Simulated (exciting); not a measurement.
# Electron–core-hole interaction in the P K spectrum of LiPF6

Aim: the P K absorption edge of LiPF6 with the electron–hole interaction treated explicitly, and what each term of the kernel does.

Program: exciting sodium. Level of theory: X-ray absorption, core-level Bethe-Salpeter equation, exchange and statically screened direct term, Tamm-Dancoff, all-electron LAPW+lo PBEsol. Results are calculated unless marked as measured.

## 1. Starting point

Symmetry: R-3, No. 148, trigonal system. Conventional cell: a = 4.803 Å, b = 4.803 Å, c = 12.461 Å, α = 90.00°, β = 90.00°, γ = 120.00°. P has 6 F at 1.62 Å nearest. Nearest to F lie 1 P at 1.62 Å and 1 Li at 1.99 Å. Nearest to Li lie 6 F at 1.99 Å. Farther neighbours and most contacts between anions are not listed.

Structure file:

```
P F Li
1.0
     2.40126    1.38637    4.15377
    -2.40126    1.38637    4.15377
     0.00000   -2.77274    4.15377
P F Li
1 6 1
Direct
  0.00000 0.00000 0.00000
  0.32608 0.11694 0.78137
  0.78137 0.32608 0.11694
  0.11694 0.78137 0.32608
  0.21863 0.67392 0.88306
  0.88306 0.21863 0.67392
  0.67392 0.88306 0.21863
  0.50000 0.50000 0.50000
```

Differences between curves are given as r.m.s. difference over r.m.s. height.

## 2. The self-consistent potential

The species files are the program's own, with muffin-tin radii set in the input.

File input.xml:

```
<input>
  <title>LiPF6</title>
  <structure speciespath="." autormt="false" epslat="1.0e-5">
    <crystal>
      <basevect>4.5377294607 2.6198593257 7.8494966288</basevect>
      <basevect>-4.5377294607 2.6198593257 7.8494966288</basevect>
      <basevect>0.0000000000 -5.2397186513 7.8494966288</basevect>
    </crystal>
    <species speciesfile="P.xml" rmt="1.717">
      <atom coord="0.0000000000 0.0000000000 0.0000000000"/>
    </species>
    <species speciesfile="F.xml" rmt="1.245">
      <atom coord="0.3260842900 0.1169386000 0.7813682000"/>
      <atom coord="0.7813682000 0.3260842900 0.1169386000"/>
      <atom coord="0.1169386000 0.7813682000 0.3260842900"/>
      <atom coord="0.2186318000 0.6739157100 0.8830614000"/>
      <atom coord="0.8830614000 0.2186318000 0.6739157100"/>
      <atom coord="0.6739157100 0.8830614000 0.2186318000"/>
    </species>
    <species speciesfile="Li.xml" rmt="1.805">
      <atom coord="0.5000000000 0.5000000000 0.5000000000"/>
    </species>
  </structure>
  <groundstate do="fromscratch" xctype="GGA_PBE_SOL" ngridk="3 3 3" rgkmax="6.5" gmaxvr="14" nempty="8" swidth="0.001" maxscl="100" epsengy="1e-5"/>
</input>
```

Started as:

```
OMP_NUM_THREADS=1 mpirun -n 4 exciting
```

Numbers of over 12 decimals in the logs are rounded to 6 here.

Log:

```text
EXCITING SODIUM started
********************************************************************************
* Ground-state run starting from atomic densities                              *
********************************************************************************
+ Starting initialization                                                      +
[... lattice and species ...]
 Spin treatment                             :    spin-unpolarised
 Number of Bravais lattice symmetries       :      12
[...]
+ Self-consistent loop stopped                                                 +
 STATE.OUT is written
********************************************************************************
* Groundstate module stopped                                                   *
********************************************************************************
 Total time spent (seconds)                 :       190.24
- CAUTION! Warnings have been written in file WARNING.OUT !                    -
| EXCITING SODIUM stopped                                                      =
[key lines of the parts left out:]
Total energy                               :      -946.89570220
Fermi energy                               :         0.11610966
```

Wall time 3.2 min (4 MPI ranks of Arm Neoverse V1, shared host).

The warnings file holds hints only, no warning.

The mesh shows a gap of 8.27 eV. Core levels (Dirac, from the valence top):

| atom | level | energy (eV) |
| --- | --- | --- |
| P | 1s1/2 | -2075.6 |
| P | 2s1/2 | -168.2 |
| P | 2p1/2 | -119.6 |
| P | 2p3/2 | -118.7 |
| F | 1s1/2 | -650.0 |

## 3. A richer basis for the empty states

Each species file gets more local orbitals, built from u and its energy derivative at 0.15 Ha and u at 0.9 Ha.

input.xml is that of step 2.

File SPECIES.xml, added lines:

```
<lo l="L">  <!-- L = 0, 1, 2 -->
  <wf matchingOrder="0" trialEnergy="0.1500" searchE="false"/>
  <wf matchingOrder="1" trialEnergy="0.1500" searchE="false"/>
  <wf matchingOrder="0" trialEnergy="0.9000" searchE="false"/>
</lo>
```

Started as:

```
OMP_NUM_THREADS=1 mpirun -n 4 exciting
```

Log:

```text
EXCITING SODIUM started
********************************************************************************
* Ground-state run starting from atomic densities                              *
********************************************************************************
+ Starting initialization                                                      +
[... lattice and species ...]
 Spin treatment                             :    spin-unpolarised
 Number of Bravais lattice symmetries       :      12
[...]
+ Self-consistent loop stopped                                                 +
 STATE.OUT is written
********************************************************************************
* Groundstate module stopped                                                   *
********************************************************************************
 Total time spent (seconds)                 :       178.33
- CAUTION! Warnings have been written in file WARNING.OUT !                    -
| EXCITING SODIUM stopped                                                      =
[key lines of the parts left out:]
Total energy                               :      -946.89775689
Fermi energy                               :         0.11668484
```

Wall time 3 min (4 MPI ranks).

Against the first ground state the total energy moves by -7 meV an atom and the gap by 0.00 eV.

## 4. Screening, kernels and BSE for P atom 1

The absorber has 6 F at 1.62 Å (octahedral, site symmetry -3).

Edit input.xml of step 3 so:

```diff
@@ -23,3 +23,20 @@
   </structure>
-  <groundstate do="fromscratch" xctype="GGA_PBE_SOL" ngridk="3 3 3" rgkmax="6.5" gmaxvr="14" nempty="8" swidth="0.001" maxscl="100" epsengy="1e-5"/>
+  <groundstate do="skip" xctype="GGA_PBE_SOL" ngridk="3 3 3" rgkmax="6.5" gmaxvr="14" nempty="8" swidth="0.001" maxscl="100" epsengy="1e-5"/>
+  <xs xstype="BSE" ngridk="3 3 3" ngridq="3 3 3" vkloff="0.097 0.273 0.493" rgkmax="6.5" nempty="33" gqmax="3" lmaxapwwf="5" lmaxemat="2" broad="0.01654" tevout="true">
+    <energywindow intv="76.133 77.750" points="439"/>
+    <screening screentype="full" nempty="57"/>
+    <BSE xas="true" xasspecies="1" xasatom="1" xasedge="K" bsetype="singlet" nstlxas="1 29"/>
+    <qpointset>
+      <qpoint>0 0 0</qpoint>
+    </qpointset>
+    <plan>
+      <doonly task="xsgeneigvec"/>
+      <doonly task="writepmatxs"/>
+      <doonly task="scrgeneigvec"/>
+      <doonly task="scrwritepmat"/>
+      <doonly task="screen"/>
+      <doonly task="scrcoulint"/>
+      <doonly task="exccoulint"/>
+    </plan>
+  </xs>
 </input>
```

File input.xml for the last start (plan only):

```
  <plan>
    <doonly task="bse"/>
  </plan>
```

Started as:

```
OMP_NUM_THREADS=1 mpirun -n 4 exciting
OMP_NUM_THREADS=4 exciting
```

Log:

```text
| EXCITING SODIUM started for task xsgeneigvec ( 301)                          =
One-shot GS runs for BSE calculations
One-shot GS runs for k+qmt/2 grids
Info(xsgeneigvec): Generating eigenvectors for Q-point      1
Info(xsgeneigvec): Generation of eigenvectors finished
| EXCITING SODIUM started for task writepmatxs ( 320)                          =
Info(writepmatxs): Momentum matrix elements finished
| EXCITING SODIUM started for task scrgeneigvec ( 401)                         =
One-shot GS runs for BSE calculations
One-shot GS runs for k+qmt/2 grids
[...]
Info(setup_bse_block): Setting up RR part of hamiltonian
Info(setup_bse_block): Singlet spin state
Info(bse): Diagonalizing RR Hamiltonian (TDA)
Info(bse): Invoking Lapack routine ZHEEVR
      1566 eigen solutions found in the interval:
         i1=       1 i2=    1566
Info(bse): Writing excition energies and oscillator strengths to text file.
Info(makespectrum_dist): Making spectrum using formula for coupling with time reversed AR basis.
Info(makespectrum_dist): Using formalism for vanishing momentum transfer.
Info(writederived): Writing quantities derived from the macroscopic dielectric function.
Info(bselauncher): Spectrum finished for iqmt=  1
Info(bselauncher): All done for BSE type singlet
```

Wall time 17 min (4 MPI ranks).

Wall time by task: xsgeneigvec 37 s, writepmatxs 6.9 s, scrgeneigvec 38 s, scrwritepmat 6.9 s, screen 5.4 min, scrcoulint 5.8 min, exccoulint 4.2 min, bse 3 s.

The P K spectrum of P atom 1 (energy from the Kohn–Sham onset, core level to the lowest empty state found on the meshes used, 2083.68 eV; the ground-state mesh sets it, and the shifted mesh has its lowest transition 0.23 eV above it; Im ε scaled to the maximum of the singlet run; cut below the end of the band set):

| E (eV) | isotropic | ε ⊥ c | ε ∥ c |
| --- | --- | --- | --- |
| -5.0 | 0.02 | 0.02 | 0.02 |
| -4.5 | 0.03 | 0.03 | 0.03 |
| -4.0 | 0.05 | 0.05 | 0.04 |
| -3.5 | 0.08 | 0.08 | 0.07 |
| -3.0 | 0.15 | 0.15 | 0.14 |
| -2.5 | 0.38 | 0.39 | 0.36 |
| -2.0 | 0.97 | 0.98 | 0.95 |
| -1.5 | 0.55 | 0.54 | 0.57 |
| -1.0 | 0.21 | 0.20 | 0.21 |
| -0.5 | 0.11 | 0.10 | 0.11 |
| 0.0 | 0.06 | 0.06 | 0.06 |
| 0.5 | 0.04 | 0.04 | 0.04 |
| 1.0 | 0.03 | 0.03 | 0.03 |
| 1.5 | 0.03 | 0.03 | 0.03 |
| 2.0 | 0.04 | 0.04 | 0.04 |
| 2.5 | 0.04 | 0.04 | 0.03 |
| 3.0 | 0.03 | 0.03 | 0.03 |
| 3.5 | 0.03 | 0.03 | 0.03 |
| 4.0 | 0.03 | 0.03 | 0.03 |
| 4.5 | 0.02 | 0.02 | 0.03 |
| 5.0 | 0.02 | 0.02 | 0.02 |
| 5.5 | 0.02 | 0.02 | 0.03 |
| 6.0 | 0.02 | 0.02 | 0.02 |
| 6.5 | 0.01 | 0.02 | 0.01 |
| 7.0 | 0.01 | 0.01 | 0.01 |
| 7.5 | 0.01 | 0.01 | 0.01 |
| 8.0 | 0.01 | 0.01 | 0.01 |
| 8.5 | 0.01 | 0.01 | 0.01 |
| 9.0 | 0.01 | 0.01 | 0.01 |
| 9.5 | 0.01 | 0.02 | 0.01 |
| 10.0 | 0.02 | 0.02 | 0.01 |
| 10.5 | 0.01 | 0.02 | 0.01 |
| 11.0 | 0.02 | 0.02 | 0.01 |
| 11.5 | 0.02 | 0.02 | 0.02 |
| 12.0 | 0.02 | 0.01 | 0.02 |
| 12.5 | 0.01 | 0.02 | 0.01 |
| 13.0 | 0.01 | 0.01 | 0.01 |
| 13.5 | 0.02 | 0.02 | 0.01 |
| 14.0 | 0.02 | 0.02 | 0.01 |
| 14.5 | 0.01 | 0.01 | 0.01 |
| 15.0 | 0.01 | 0.01 | 0.01 |
| 15.5 | 0.01 | 0.01 | 0.01 |
| 16.0 | 0.01 | 0.01 | 0.01 |
| 16.5 | 0.01 | 0.01 | 0.01 |
| 17.0 | 0.01 | 0.01 | 0.01 |
| 17.5 | 0.01 | 0.01 | 0.01 |
| 18.0 | 0.01 | 0.01 | 0.01 |
| 18.5 | 0.01 | 0.01 | 0.01 |

Maxima (height): -1.9 eV (1.00).

The Hamiltonian has 1566 rows. The lowest groups of eigenvalues and the brightest ones, on the scale above (the program counts from the shifted mesh's onset, 0.23 eV higher). Core spinors bring spin-forbidden partners, so dark means forbidden by spin or by symmetry, and the shifted mesh splits states that symmetry would keep together:

| energy (eV) | states within 10 meV | relative strength |
| --- | --- | --- |
| -6.538 | 2 | dark |
| -1.939 | 2 | dark |
| -1.927 | 2 | 1.00 |
| -1.907 | 1 | dark |
| -1.896 | 1 | 0.50 |
| -1.069 | 2 | 0.0022 |
| -0.680 | 2 | 0.0048 |
| -0.627 | 2 | 0.0044 |
| 2.113 | 2 | 0.013 |
| 2.142 | 2 | 0.013 |
| 2.181 | 2 | 0.015 |

## 5. Independent particles

Edit input.xml of step 4 so:

```diff
@@ -27,3 +27,3 @@
     <screening screentype="full" nempty="57"/>
-    <BSE xas="true" xasspecies="1" xasatom="1" xasedge="K" bsetype="singlet" nstlxas="1 29"/>
+    <BSE xas="true" xasspecies="1" xasatom="1" xasedge="K" bsetype="IP" nstlxas="1 29"/>
     <qpointset>
@@ -32,9 +32,3 @@
     <plan>
-      <doonly task="xsgeneigvec"/>
-      <doonly task="writepmatxs"/>
-      <doonly task="scrgeneigvec"/>
-      <doonly task="scrwritepmat"/>
-      <doonly task="screen"/>
-      <doonly task="scrcoulint"/>
-      <doonly task="exccoulint"/>
+      <doonly task="bse"/>
     </plan>
```

Started as:

```
OMP_NUM_THREADS=4 exciting
```

Log:

```text
| EXCITING SODIUM started for task bse ( 445)                                  =
Info(bselauncher): Init time:    0.560372
Info(bselauncher): Setting up and diagonalizing BSE Hamiltonian.
Info(bselauncher): Using momentum transfer vectors from list :   1 to  1
Info(bselauncher): Distributing qmt-points over   1 processes.
Info(bselauncher): BSE type: IP
Info(bselauncher): Momentum transfer list index: iqmt=  1
Info(bselauncher): Momentum transfer: vqmtl=   0.000   0.000   0.000
Info(bse): Inspecting occupations...
Info(setranges_modxs): Number of non-reduced k-points:       27
[...]
highest unoccupied state:  54
  Opening gap with a scissor of:      0.000/H      0.000/eV
Info(select_transitions): Number of participating transitions:    1566
Info(bse): Selecting transitions...
Info(bse):bsegap (eV):  2083.909979
Info(bse): IP requested, nothing much to do
Info(bse): Writing excition energies and oscillator strengths to text file.
Info(makespectrum_dist): Making spectrum using formula for coupling with time reversed AR basis.
Info(makespectrum_dist): Using formalism for vanishing momentum transfer.
Info(writederived): Writing quantities derived from the macroscopic dielectric function.
Info(bselauncher): Spectrum finished for iqmt=  1
Info(bselauncher): All done for BSE type IP
```

Elapsed: 1.5 s, on 4 threads.

Maxima (height): 5.4 eV (0.30) and 8.0 eV (0.18). The spectrum differs from the singlet run by 114 % r.m.s. Moving the earlier curve by +7.7 eV leaves 63 %. The highest maximum lies at 5.4 eV (0.30), against -1.9 eV (1.00).

## 6. Exchange alone

Edit input.xml of step 5 so:

```diff
@@ -27,3 +27,3 @@
     <screening screentype="full" nempty="57"/>
-    <BSE xas="true" xasspecies="1" xasatom="1" xasedge="K" bsetype="IP" nstlxas="1 29"/>
+    <BSE xas="true" xasspecies="1" xasatom="1" xasedge="K" bsetype="RPA" nstlxas="1 29"/>
     <qpointset>
```

Started as:

```
OMP_NUM_THREADS=4 exciting
```

Log:

```text
| EXCITING SODIUM started for task bse ( 445)                                  =
Info(bselauncher): Init time:    0.563159
Info(bselauncher): Setting up and diagonalizing BSE Hamiltonian.
Info(bselauncher): Using momentum transfer vectors from list :   1 to  1
Info(bselauncher): Distributing qmt-points over   1 processes.
Info(bselauncher): BSE type: RPA
Info(bselauncher): Momentum transfer list index: iqmt=  1
Info(bselauncher): Momentum transfer: vqmtl=   0.000   0.000   0.000
Info(bse): Inspecting occupations...
Info(setranges_modxs): Number of non-reduced k-points:       27
[...]
Info(setup_bse_block): Setting up RR part of hamiltonian
Info(setup_bse_block): Using RPA approximation
Info(bse): Diagonalizing RR Hamiltonian (TDA)
Info(bse): Invoking Lapack routine ZHEEVR
      1566 eigen solutions found in the interval:
         i1=       1 i2=    1566
Info(bse): Writing excition energies and oscillator strengths to text file.
Info(makespectrum_dist): Making spectrum using formula for coupling with time reversed AR basis.
Info(makespectrum_dist): Using formalism for vanishing momentum transfer.
Info(writederived): Writing quantities derived from the macroscopic dielectric function.
Info(bselauncher): Spectrum finished for iqmt=  1
Info(bselauncher): All done for BSE type RPA
```

It took 4.5 s on 4 threads.

Maxima (height): 5.4 eV (0.30) and 8.0 eV (0.18). The spectrum is that of the independent-particle run within 1 %.

## 7. Direct term alone

Edit input.xml of step 6 so:

```diff
@@ -27,3 +27,3 @@
     <screening screentype="full" nempty="57"/>
-    <BSE xas="true" xasspecies="1" xasatom="1" xasedge="K" bsetype="RPA" nstlxas="1 29"/>
+    <BSE xas="true" xasspecies="1" xasatom="1" xasedge="K" bsetype="triplet" nstlxas="1 29"/>
     <qpointset>
```

Started as:

```
OMP_NUM_THREADS=4 exciting
```

Log:

```text
| EXCITING SODIUM started for task bse ( 445)                                  =
Info(bselauncher): Init time:    0.562742
Info(bselauncher): Setting up and diagonalizing BSE Hamiltonian.
Info(bselauncher): Using momentum transfer vectors from list :   1 to  1
Info(bselauncher): Distributing qmt-points over   1 processes.
Info(bselauncher): BSE type: triplet
Info(bselauncher): Momentum transfer list index: iqmt=  1
Info(bselauncher): Momentum transfer: vqmtl=   0.000   0.000   0.000
Info(bse): Inspecting occupations...
[...]
Info(setup_bse_block): Setting up RR part of hamiltonian
Info(setup_bse_block): Triplet spin state
Info(bse): Diagonalizing RR Hamiltonian (TDA)
Info(bse): Invoking Lapack routine ZHEEVR
      1566 eigen solutions found in the interval:
         i1=       1 i2=    1566
Info(bse): Writing excition energies and oscillator strengths to text file.
Info(makespectrum_dist): Making spectrum using formula for coupling with time reversed AR basis.
Info(makespectrum_dist): Using formalism for vanishing momentum transfer.
Info(writederived): Writing quantities derived from the macroscopic dielectric function.
Info(bselauncher): Spectrum finished for iqmt=  1
Info(bselauncher): All done for BSE type triplet
```

Elapsed: 4.5 s, on 4 threads.

Maxima (height): -2.0 eV (1.00). Against the singlet run the r.m.s. difference is 2 %.

## 8. Local-field cutoff

Changed against the first singlet run: cutoff of the kernels (bohr⁻¹) from 3 to 2.

Edit input.xml of step 7 so:

```diff
@@ -24,6 +24,6 @@
   <groundstate do="skip" xctype="GGA_PBE_SOL" ngridk="3 3 3" rgkmax="6.5" gmaxvr="14" nempty="8" swidth="0.001" maxscl="100" epsengy="1e-5"/>
-  <xs xstype="BSE" ngridk="3 3 3" ngridq="3 3 3" vkloff="0.097 0.273 0.493" rgkmax="6.5" nempty="33" gqmax="3" lmaxapwwf="5" lmaxemat="2" broad="0.01654" tevout="true">
+  <xs xstype="BSE" ngridk="3 3 3" ngridq="3 3 3" vkloff="0.097 0.273 0.493" rgkmax="6.5" nempty="33" gqmax="2" lmaxapwwf="5" lmaxemat="2" broad="0.01654" tevout="true">
     <energywindow intv="76.133 77.750" points="439"/>
     <screening screentype="full" nempty="57"/>
-    <BSE xas="true" xasspecies="1" xasatom="1" xasedge="K" bsetype="triplet" nstlxas="1 29"/>
+    <BSE xas="true" xasspecies="1" xasatom="1" xasedge="K" bsetype="singlet" nstlxas="1 29"/>
     <qpointset>
@@ -32,3 +32,6 @@
     <plan>
-      <doonly task="bse"/>
+      <doonly task="xsgeneigvec"/>
+      <doonly task="screen"/>
+      <doonly task="scrcoulint"/>
+      <doonly task="exccoulint"/>
     </plan>
```

File input.xml for the last start (plan only):

```
  <plan>
    <doonly task="bse"/>
  </plan>
```

Started as:

```
OMP_NUM_THREADS=1 mpirun -n 4 exciting
OMP_NUM_THREADS=4 exciting
```

Log:

```text
| EXCITING SODIUM started for task xsgeneigvec ( 301)                          =
One-shot GS runs for BSE calculations
One-shot GS runs for k+qmt/2 grids
Info(xsgeneigvec): Generating eigenvectors for Q-point      1
Info(xsgeneigvec): Generation of eigenvectors finished
| EXCITING SODIUM started for task screen ( 430)                               =
Info(screenlauncher): Calculating screening for unshifted q-grid.
Info(screenlauncher): Number of q points:       6
Info(screenlauncher): lowest (partially)  unoccupied state:     26
[...]
Info(setup_bse_block): Setting up RR part of hamiltonian
Info(setup_bse_block): Singlet spin state
Info(bse): Diagonalizing RR Hamiltonian (TDA)
Info(bse): Invoking Lapack routine ZHEEVR
      1566 eigen solutions found in the interval:
         i1=       1 i2=    1566
Info(bse): Writing excition energies and oscillator strengths to text file.
Info(makespectrum_dist): Making spectrum using formula for coupling with time reversed AR basis.
Info(makespectrum_dist): Using formalism for vanishing momentum transfer.
Info(writederived): Writing quantities derived from the macroscopic dielectric function.
Info(bselauncher): Spectrum finished for iqmt=  1
Info(bselauncher): All done for BSE type singlet
```

Elapsed: 6.1 min, on 4 MPI ranks.

These settings are cheaper. Against the singlet run the r.m.s. difference is 29 %. Moving the earlier curve by +0.2 eV leaves 2 %. The highest maximum lies at -1.7 eV (0.98), against -1.9 eV (1.00). The first bright state moves from -1.93 to -1.73 eV. The kernels miss the short-range part of the Coulomb interaction, its components above their cutoff.

| E (eV) | first run | this run |
| --- | --- | --- |
| -5.0 | 0.02 | 0.02 |
| -4.0 | 0.05 | 0.04 |
| -3.0 | 0.15 | 0.11 |
| -2.0 | 0.97 | 0.73 |
| -1.0 | 0.21 | 0.29 |
| 0.0 | 0.06 | 0.07 |
| 1.0 | 0.03 | 0.03 |
| 2.0 | 0.04 | 0.04 |
| 3.0 | 0.03 | 0.03 |
| 4.0 | 0.03 | 0.03 |
| 5.0 | 0.02 | 0.02 |
| 6.0 | 0.02 | 0.02 |
| 7.0 | 0.01 | 0.01 |
| 8.0 | 0.01 | 0.01 |
| 9.0 | 0.01 | 0.01 |
| 10.0 | 0.02 | 0.02 |
| 11.0 | 0.02 | 0.02 |
| 12.0 | 0.02 | 0.02 |
| 13.0 | 0.01 | 0.02 |
| 14.0 | 0.02 | 0.02 |
| 15.0 | 0.01 | 0.01 |
| 16.0 | 0.01 | 0.01 |
| 17.0 | 0.01 | 0.01 |
| 18.0 | 0.01 | 0.01 |

(Continued in part 2 of 2.)

[Banner, clock and machine lines of the logs are left out without a mark of their own.]

[Logs are printed without paths, hosts, clocks, repeated set-up lines and the standing remarks that a program may print on its own settings, such as how far it seeks lower states.]

[Hosts, paths, dates, database ids (printed as entryN), source tags and the programs' standing remarks are cut or masked in the printed files.]
